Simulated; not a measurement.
# Cost against accuracy in the optics of SiNi3

Aim: to see which settings the spectrum of SiNi3 depends on, and what each costs. The cell comes from an older database entry, whose edges can differ from later determinations, mostly by under a per cent.

Method: DFT, PBE, plane-wave PAW, default files, scalar-relativistic, independent-particle optical response without local fields.

The database entry behind the starting cell differs from later determinations by our own check (an axis about 0.9 % long against later determinations), so it need not match the best structure at ambient conditions.

### 1. The starting structure

Symmetry: Pm-3m, No. 221, cubic system. The conventional cell has a = 3.542 Å, b = 3.542 Å, c = 3.542 Å, α = 90.00°, β = 90.00°, γ = 90.00°. Ni has 8 Ni at 2.50 Å and 4 Si at 2.50 Å nearest. Nearest to Si lie 12 Ni at 2.50 Å. Farther neighbours are not listed.

### 2. Spectrum

With the density converged, the vertical transitions are summed over the zone.

input.yaml reads:

```yaml
crystal:
  lattice:
    - [3.542, 0.0, 0.0]
    - [0.0, 3.542, 0.0]
    - [0.0, 0.0, 3.542]
  atoms:
    - { symbol: Ni, position: [0.5, 0.5, 0.0] }
    - { symbol: Ni, position: [0.5, 0.0, 0.5] }
    - { symbol: Ni, position: [0.0, 0.5, 0.5] }
    - { symbol: Si, position: [0.0, 0.0, 0.0] }
kpoints:
  mp_grid: { grid: [8, 8, 8] }
scf:
  occupations: { method: fermi_dirac, width: 0.05 }
hamiltonian:
  xc: pbe
  pseudopotentials: { kind: paw }
output:
  optics:
    e_range: [0, 20]
    de: 0.05
    sigma: 0.15
    drude_damping: 0.05
    nscf_kmesh: { grid: [10, 10, 10] }
    bands: { spectra_wanted_up_to: 20 }
```

On the command line:

```console
dft run input.yaml --threads 4 --pin off --max-ram 8192MiB --backend cpu --events-out ev --progress --plain --runs-dir out
```

Numbers of over 12 decimals in the logs are rounded to 6 here.

What it wrote:

```text
[...]
Crystal: 4 atoms, lattice volume = 44.437 Å³
Basis set: ecut = 420 eV, 895 PW (Γ)
Bands: 35, of which v1, the nominal top of the filled ones, is band 29 counted from 1 (28 counted from 0)
[...]
Space group: Pm-3m (ITA 221), of the structure as read, at distance tolerance 3.5e-5 Å
k-points: 35 of 512
[...]
SCF 1 converged in 10 iterations: F = -18156.782488 eV  dr2 = 6.48e-12
[...]
SCF converged after 10 iterations
Free energy (F): -18156.782488 eV
[...]
Fermi energy:    16.859504 eV
[...]
(head of the table of spectra)
# intraband_term = drude
# n_periodic_directions = 3
# eps1_interband_at_0(xx yy zz xy xz yz) = 84.212891 84.212891 84.212891 -0.000000 -0.000000 -0.000000
# eps1_interband_at_0_completed(xx yy zz) = 84.345594 84.345594 84.345594
# k_sum = mesh_cells
# eps2_relative_error = 0.0004
# drude_weight_relative_error = 0.0036
# eps1_interband_at_0_relative_error = 0.0037
# f_sum_interband_n_eff(xx yy zz) = 20.954122 20.954122 20.954122
# f_sum_interband_n_eff_momentum_only(xx yy zz) = 13.938080 13.938080 13.938080
# fermi_ev = 16.865398
# fermi_mp_grid = 10 10 10
# fermi_mp_shift = 0 0 0
# occupation_method = fermi_dirac
# smearing_width_ev = 5e-2
# drude_damping_ev = 5e-2
# drude_plasma_energy_squared_ev2(xx yy zz xy xz yz) = 3.395239 3.395239 3.395239 0.000000 0.000000 0.000000
# drude_plasma_energy_ev(xx yy zz) = 1.842617 1.842617 1.842617
# f_sum_intraband_n_eff(xx yy zz) = 0.109421 0.109421 0.109421
# f_sum_n_eff(xx yy zz) = 21.063543 21.063543 21.063543 of n_electrons = 58.000000
```

It took 2.9 min on 4 threads of Intel Xeon at 2.50GHz (Skylake/Cascade Lake), shared host; peak memory 1.4 GiB.

Read-outs, printed or worked out from the files:

- main peak of the optical conductivity above 1 eV, first axis: 1.152 eV
- Drude plasma energy, first axis: 1.843 eV
- bands summed: 61
- spectra valid up to: 33.84 eV
- program's estimate of the k-sum error in Im epsilon: 0.04 %
- electrons in the f-sum: 21.06

The Im ε, any direction has structure finer than the step of the table below, so its rows give means over 1 eV, whole bins alone (the curve runs from 0.3 to 20 eV). Peaks (eV: height): 1.1: 87.3.

Table of Im ε, any direction by photon energy; means over each step:

photon energy (eV), Im ε, any direction and a bar:
```
        1       60.2 ##############################
        2       27.0 #############
        3        9.3 ####
        4        9.1 ####
        5        9.5 ####
        6        8.5 ####
        7        6.0 ###
        8        4.8 ##
        9        4.8 ##
       10        3.8 ##
       11        2.6 #
       12        2.1 #
       13        2.0 #
       14        1.7 #
       15        1.5 
       16        1.1 
       17        0.9 
       18        0.8 
       19        0.6
```

### 3. Functional LDA

Another local or semilocal functional on the same cell shows how much of the result is the choice of functional.

This step: DFT, LDA, plane-wave PAW, default files, scalar-relativistic, independent-particle optical response without local fields.

Edit input.yaml of step 2 so:

```diff
@@ -15,3 +15,3 @@
 hamiltonian:
-  xc: pbe
+  xc: lda
   pseudopotentials: { kind: paw }
```

What it wrote:

```text
[...]
Crystal: 4 atoms, lattice volume = 44.437 Å³
Basis set: ecut = 420 eV, 895 PW (Γ)
Bands: 35, of which v1, the nominal top of the filled ones, is band 29 counted from 1 (28 counted from 0)
[...]
k-points: 35 of 512
[...]
SCF 1 converged in 10 iterations: F = -17930.697223 eV  dr2 = 2.82e-12
[...]
SCF converged after 10 iterations
Free energy (F): -17930.697223 eV
[...]
Fermi energy:    16.464469 eV
[...]
(head of the table of spectra)
# intraband_term = drude
# n_periodic_directions = 3
[...]
# eps1_interband_at_0_completed(xx yy zz) = 84.913020 84.913020 84.913020
# k_sum = mesh_cells
# eps2_relative_error = 0.0004
# drude_weight_relative_error = 0.0035
# eps1_interband_at_0_relative_error = 0.0037
# f_sum_interband_n_eff(xx yy zz) = 20.908695 20.908695 20.908695
# f_sum_interband_n_eff_momentum_only(xx yy zz) = 13.964021 13.964021 13.964021
# fermi_ev = 16.468544
# fermi_mp_grid = 10 10 10
# fermi_mp_shift = 0 0 0
# occupation_method = fermi_dirac
# smearing_width_ev = 5e-2
# drude_damping_ev = 5e-2
[...]
# drude_plasma_energy_ev(xx yy zz) = 1.809754 1.809754 1.809754
# f_sum_intraband_n_eff(xx yy zz) = 0.105553 0.105553 0.105553
# f_sum_n_eff(xx yy zz) = 21.014248 21.014248 21.014248 of n_electrons = 58.000000
```

Wall time 2.7 min (4 threads); peak memory 1.4 GiB.

Numbers from this step:

```
main peak of the optical conductivity above 1 eV, first axis : 1.154 eV
Drude plasma energy, first axis                              : 1.810 eV
spectra valid up to                                          : 33.81 eV
electrons in the f-sum                                       : 21.01
```

The Im ε has structure finer than the step of the table below, so its rows give means over 1 eV, whole bins alone (the curve runs from 0.3 to 20 eV). Peaks (eV: height): base run 1.1: 87.3; functional LDA 1.1: 86.9.

The runs together. Table of Im ε by photon energy; means over each step:

```
photon energy (eV)  base run  functional LDA
                 1      60.2            60.7
                 2      27.0            27.2
                 3      9.33            9.33
                 4      9.10            9.22
                 5      9.50            9.59
                 6      8.47            8.44
                 7      6.03            5.97
                 8      4.84            4.79
                 9      4.81            4.76
                10      3.81            3.72
                11      2.63            2.59
                12      2.09            2.10
                13      1.98            1.96
                14      1.65            1.63
                15      1.47            1.44
                16      1.14            1.12
                17     0.903           0.897
                18     0.754           0.742
                19     0.646           0.632
```

The conductivity's main peak above 1 eV stays at 1.15 eV and the Drude plasma energy along the first axis goes from 1.84 to 1.81 eV, at about the same cost.

### 4. Functional r2SCAN

Against step 2, at the same geometry, the functional and the cutoff change.

One rung up from the GGA: a meta-GGA.

This step: DFT, r2SCAN, plane-wave PAW, default files, scalar-relativistic, independent-particle optical response without local fields.

Edit input.yaml of step 3 so:

```diff
@@ -15,3 +15,3 @@
 hamiltonian:
-  xc: lda
+  xc: r2scan
   pseudopotentials: { kind: paw }
```

Total energies of two functionals don't compare. The cutoff isn't typed and follows the default for these files.

What it wrote:

```text
[...]
Crystal: 4 atoms, lattice volume = 44.437 Å³
Basis set: ecut = 500 eV, 1141 PW (Γ), exchange–correlation on 108×108×108 points (64 copies of the dense FFT grid, shifted against one another)
Bands: 35, of which v1, the nominal top of the filled ones, is band 29 counted from 1 (28 counted from 0)
[...]
k-points: 35 of 512
[...]
SCF 1 converged in 12 iterations: F = -18176.562853 eV  dr2 = 8.45e-12
[...]
SCF converged after 12 iterations
Free energy (F): -18176.562853 eV
[...]
Fermi energy:    16.669207 eV
[...]
(head of the table of spectra)
# intraband_term = drude
# n_periodic_directions = 3
[...]
# eps1_interband_at_0_completed(xx yy zz) = 80.505530 80.505530 80.505530
# k_sum = mesh_cells
# eps2_relative_error = 0.0004
# drude_weight_relative_error = 0.0041
# eps1_interband_at_0_relative_error = 0.0037
# f_sum_interband_n_eff(xx yy zz) = 21.660430 21.660430 21.660430
# f_sum_interband_n_eff_momentum_only(xx yy zz) = 13.195302 13.195302 13.195302
# fermi_ev = 16.677827
# fermi_mp_grid = 10 10 10
# fermi_mp_shift = 0 0 0
# occupation_method = fermi_dirac
# smearing_width_ev = 5e-2
# drude_damping_ev = 5e-2
[...]
# drude_plasma_energy_ev(xx yy zz) = 1.944450 1.944450 1.944450
# f_sum_intraband_n_eff(xx yy zz) = 0.121850 0.121850 0.121850
# f_sum_n_eff(xx yy zz) = 21.782280 21.782280 21.782280 of n_electrons = 58.000000
```

Wall time 3.2 min (4 threads); peak memory 1.6 GiB.

Read-outs, printed or worked out from the files:

```
main peak of the optical conductivity above 1 eV, first axis : 1.174 eV
Drude plasma energy, first axis                              : 1.944 eV
bands summed                                                 : 60
spectra valid up to                                          : 34.09 eV
electrons in the f-sum                                       : 21.78
```

The Im ε has structure finer than the step of the table below, so its rows give means over 0.5 eV, whole bins alone (the curve runs from 0.3 to 20 eV). Peaks (eV: height): base run 1.10: 87.3; functional r2SCAN 1.15: 86.5.

The runs together. The Im ε by photon energy; means over each step:

```
photon energy (eV)  base run  functional r2SCAN
               1.0      72.1               68.8
               1.5      53.1               53.5
               2.0      24.8               26.5
               2.5      12.6               13.2
               3.0      9.01               9.00
               3.5      7.82               7.97
               4.0      9.23               8.04
               4.5      10.3               9.48
               5.0      9.20               8.99
               5.5      9.48               8.59
               6.0      8.75               8.75
               6.5      6.42               7.14
               7.0      6.08               5.85
               7.5      5.68               5.72
               8.0      4.72               5.18
               8.5      4.54               4.48
               9.0      4.85               4.08
               9.5      4.73               4.48
              10.0      3.77               4.67
              10.5      3.06               3.74
              11.0      2.64               3.02
              11.5      2.23               2.60
              12.0      2.05               2.20
              12.5      2.15               1.97
              13.0      1.97               1.98
              13.5      1.71               2.01
              14.0      1.66               1.70
              14.5      1.57               1.61
              15.0      1.46               1.58
              15.5      1.36               1.46
              16.0      1.12               1.38
              16.5     0.974               1.23
              17.0     0.911               1.01
              17.5     0.819              0.902
              18.0     0.760              0.848
              18.5     0.680              0.767
              19.0     0.642              0.712
              19.5     0.641              0.630
```

The conductivity's main peak above 1 eV goes from 1.15 to 1.17 eV and the Drude plasma energy along the first axis goes from 1.84 to 1.94 eV, at about the same cost.

### 5. Cost and result

Times are for 4 threads of Intel Xeon at 2.50GHz (Skylake/Cascade Lake), shared host. The series side by side:

```
no.                run  Drude plasma energy, first axis (eV)  main peak of the optical conductivity above 1 eV, first axis (eV)     time  memory (GiB)
  1           spectrum                                 1.843                                                              1.152  2.9 min           1.4
  2     functional LDA                                 1.810                                                              1.154  2.7 min           1.4
  3  functional r2SCAN                                 1.944                                                              1.174  3.2 min           1.6
```

### 6. Outcome

| Quantity | Value |
| --- | --- |
| main peak of the optical conductivity above 1 eV, first axis | 1.15 eV |
| Drude plasma energy, first axis | 1.84 eV |

In words: The Drude plasma energy along the first axis moves most in “functional r2SCAN” (+6 %) and “functional LDA” (-2 %). Along x the bare Drude plasma energy is 1.8 eV; Re ε first rises through zero at 0.21 eV, far lower, because interband transitions screen the carriers. Im ε is 35 there, so the loss peak at that energy is weak. Across the runs of step 5 the Drude plasma energy, first axis runs from 1.81 eV (functional LDA) to 1.94 eV (functional r2SCAN). In the base run ε includes the program's bounded estimate of what the bands above those summed add. The carriers' damping of 0.05 eV is typed, not computed; at 0.8 eV the carriers give 1 % of Im ε along the first axis; the rest comes from the sum over bands, which at low energy also holds close bands and the noise of the mesh. The run has no spin polarisation. A start with parallel moments lost them; other magnetic orders weren't tried. The Fermi-Dirac width of 0.05 eV acts as an electron temperature of 580 K in the carriers' term.

[Logs are printed without paths, hosts, clocks, repeated set-up lines and the standing remarks that a program may print on its own settings, such as how far it seeks lower states.]

[Hosts, paths, dates, database ids (printed as entryN), source tags and the programs' standing remarks are cut or masked in the printed files.]
